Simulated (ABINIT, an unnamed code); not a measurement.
# Rb3Sb (Fm-3m): G0W0 on several meshes in ABINIT, part 2 of 2

How does the mesh move the gap of Rb3Sb (Fm-3m)?

ABINIT 10.8.3; LDA and many-body steps on it, plane waves. Known limits of the many-body steps: not at the basis limit; exchange with frozen shells missing; screening runs away on this mesh; no spin-orbit coupling; coarse k mesh.

So far. Step 4 (2×2×2): The gap on the mesh goes from 0.27 eV to 1.12 eV, a correction of +0.84 eV. Step 5 (Empty states on the mesh, 4×4×4 mesh, 148 bands): On this mesh the gap is 0.274 eV.

### 7. 4×4×4

This step: G0W0 on LDA, plane waves, norm-conserving pseudopotentials.

run.abi

```
acell 3*1.0 Angstrom
rprim 
  0.000000000000 4.431586290100 4.431586290100
  4.431586290100 0.000000000000 4.431586290100
  4.431586290100 4.431586290100 0.000000000000
ntypat 2
znucl 37 51
natom 4
typat 1 1 1 2
xred 
  0.000000000000 0.000000000000 0.000000000000
  0.750000000000 0.750000000000 0.750000000000
  0.250000000000 0.250000000000 0.250000000000
  0.500000000000 0.500000000000 0.500000000000
pp_dirpath "pseudos"
pseudos "Rb.upf, Sb.upf"
ecut 36
ngkpt 4 4 4
nshiftk 1
shiftk 0 0 0
kptopt 1
chksymbreak 0
istwfk *1
occopt 1
irdwfk 1
optdriver 4
nband 136
gwcalctyp 0
ecutsigx 36
symsigma 1
nkptgw 2
kptgw 
  0.5000000000 0.5000000000 0.0000000000
  0.0000000000 0.0000000000 0.0000000000
bdgw 
  20 23
  19 24
ecuteps 4.2
irdscr 1
ppmodel 1
indata_prefix "in"
outdata_prefix "out"
tmpdata_prefix "tmp"
```

The run is started by

```
$ OMP_NUM_THREADS=1 mpirun -n 4 abinit run.abi > log
```

Numbers of over 12 decimals in the logs are rounded to 6 here.

What it wrote:

```text
.Version 10.8.3 of ABINIT. v10.8.2 released Aug 2026.

 Symmetries : space group Fm -3 m (#225); Bravais cF (face-center cubic)
[... echo of the input left out ...]
== DATASET  1 ==================================================================
-   mpi_nproc: 4, omp_nthreads: 1 (-1 if OMP is not activated)

--- !DatasetInfo
iteration_state: {dtset: 1, }
dimensions: {natom: 4, nkpt: 8, mband: 136, nsppol: 1, nspinor: 1, nspden: 1, mpw: 12180, }
cutoff_energies: {ecut:  36.0, pawecutdg:  -1.0, }
electrons: {nelect:   4.20000000E+01, charge:   0.00000000E+00, occopt:   1.00000000E+00, tsmear:   1.00000000E-02, }

 SIGMA: Calculation of the GW corrections

 Based on a program developped by R.W. Godby, V. Olevano, G. Onida, and L. Reining.
 Incorporated in ABINIT by V. Olevano, G.-M. Rignanese, and M. Torrent.
.Using double precision arithmetic ; gwpc =  8

[... cell and pseudopotentials left out ...]
--------------------------------------------------------------------------------

 ==== K-mesh for the wavefunctions ====
 Number of points in the irreducible wedge :     8
[... list of points left out ...]
 Together with 48 symmetry operations and time-reversal symmetry
 yields    64 points in the full Brillouin Zone.

 ==== Q-mesh for screening function ====
 Number of points in the irreducible wedge :     8
[... list of points left out ...]
 Together with 48 symmetry operations and time-reversal symmetry
 yields    64 points in the full Brillouin Zone.

 vcoul_init : cutoff-mode = AUXILIARY_FUNCTION
 q-points for optical limit:   1
     1)      0.000010    0.000020    0.000030
 setmesh: FFT mesh size selected  =    64x   64x   64
          total number of points  =       262144

 Number of electrons calculated from density =   42.0000; Expected =   42.0000
[...]
number of omega for Sigma on real axis              0
 max omega for Sigma on real axis  [eV]           0.00
 zcut for avoiding poles [eV]                     0.10

 EPSILON^-1 parameters (SCR file):
 dimension of the eps^-1 matrix on file            531
 dimension of the eps^-1 matrix used               531
 number of plane-waves for wavefunctions         12039
 number of bands                                   136
 number of q-points in IBZ                           8
 number of frequencies                               2
 number of real frequencies                          1
 number of imag frequencies                          1

 matrix elements of self-energy operator (all in [eV])

 Perturbative Calculation

--- !SelfEnergy_ee
iteration_state: {dtset: 1, }
kpoint     : [   0.500,    0.500,    0.000, ]
spin       : 1
KS_gap     :    1.339
QP_gap     :    2.225
Delta_QP_KS:    0.887
data: !SigmaeeData |
     Band     E0 <VxcDFT>   SigX SigC(E0)      Z dSigC/dE  Sig(E)    E-E0       E
       20   1.901  -9.849 -11.850   1.383   0.748  -0.337 -10.312  -0.463   1.438
       21   1.901  -9.849 -11.850   1.383   0.748  -0.337 -10.312  -0.463   1.438
       22   3.240  -7.546  -3.755  -3.250   0.783  -0.276  -7.122   0.423   3.663
[...]
--- !SelfEnergy_ee
iteration_state: {dtset: 1, }
kpoint     : [   0.000,    0.000,    0.000, ]
spin       : 1
KS_gap     :    0.440
QP_gap     :    1.218
Delta_QP_KS:    0.778
data: !SigmaeeData |
     Band     E0 <VxcDFT>   SigX SigC(E0)      Z dSigC/dE  Sig(E)    E-E0       E
[...]
23   4.071  -7.551  -3.407  -3.441   0.784  -0.275  -6.999   0.551   4.622
       24   4.071  -7.551  -3.407  -3.441   0.784  -0.275  -6.999   0.551   4.622

== END DATASET(S) ==============================================================
================================================================================

 -outvars: echo values of variables after computation  --------
           etotal      0.0000000000E+00
            nband         136
             nkpt           8
          spgroup         225
 [... the other variables as echoed above ...]

 Calculation completed.
```

Numbers from this step:

```
G0W0 gap on the points computed              : 1.095 eV
starting gap on the mesh                     : 0.2740 eV
k of the valence top                         : 0.5, 0.5, 0
k of the conduction bottom                   : 0, 0, 0
Z at the valence top                         : 0.748
Z at the conduction bottom                   : 0.785
least direct G0W0 gap on the computed points : 1.218 eV
```

Against G0W0 in ABINIT (2×2×2 mesh, 136 bands, screening to 114.3 eV, Godby-Needs plasmon pole), the gap moves by −0.023 eV.

### 8. Side by side

| run | mesh | bands | screening cutoff (eV) | DFT gap (eV) | gap on the mesh (eV) | direct (eV) | ε∞ used |
| --- | --- | --- | --- | --- | --- | --- | --- |
| 2×2×2 | 2×2×2 | 136 | 114.3 | 0.274 | 1.118 | 1.252 | 135.56 |
| 4×4×4 | 4×4×4 | 136 | 114.3 | 0.274 | 1.095 | 1.218 | 24.28 |

### 9. Results

```
2×2×2        : 1.118 eV
4×4×4        : 1.095 eV
known limits : not at the basis limit; exchange with frozen shells missing; screening runs away on this mesh; no spin-orbit coupling; coarse k mesh
```

4×4×4: −0.023 eV against 2×2×2. Bands and cutoff are finite, so the gap is not at the basis limit. The miss can reach some tenths of an eV and take either sign; the mesh is an error of its own. In the G0W0 runs levels were corrected at 2 k points alone, so a gap called «on the mesh» is the least over those, and an edge elsewhere would be missed. The 2×2×2 mesh is coarse for this cell, which bears on the long-range parts of exchange and screening. The norm-conserving file of at least one element keeps a d shell over frozen s and p shells of the same row. Exchange with those shells is missing from the self-energy, an error of 0.3 to 0.9 eV in cases checked, whose sign depends on which edge lies on those atoms. For the LDA start: On this mesh the RPA ε∞ passes 90, more than nearly any semiconductor shows; a coarse mesh does this where one point with a narrow direct gap carries much weight. The screening is then too strong, and the G0W0 gap should not be taken as the material's. The many-body steps are scalar-relativistic: spin-orbit coupling is not in them.

[Paths, hosts, dates, memory and timing lines, banners, echoed tables and standing remarks are left out of the program output.]

[Logs are printed without paths, hosts, clocks, repeated set-up lines and the standing remarks that a program may print on its own settings, such as how far it seeks lower states.]

[Runs of the session that timed out or met a known fault of the program may be left out.]

[Hosts, paths, dates, database ids (printed as entryN), source tags and the programs' standing remarks are cut or masked in the printed files.]

[G0W0 gaps are taken among the corrected bands and points alone; a level outside them can change the order at an edge.]

[Where the unnamed code stands beside ABINIT at settings called matched, ABINIT's density can come from a denser mesh and the files from another edition; pairs whose starting gaps differed by over 0.03 eV were left out, so agreement reads better than it is.]
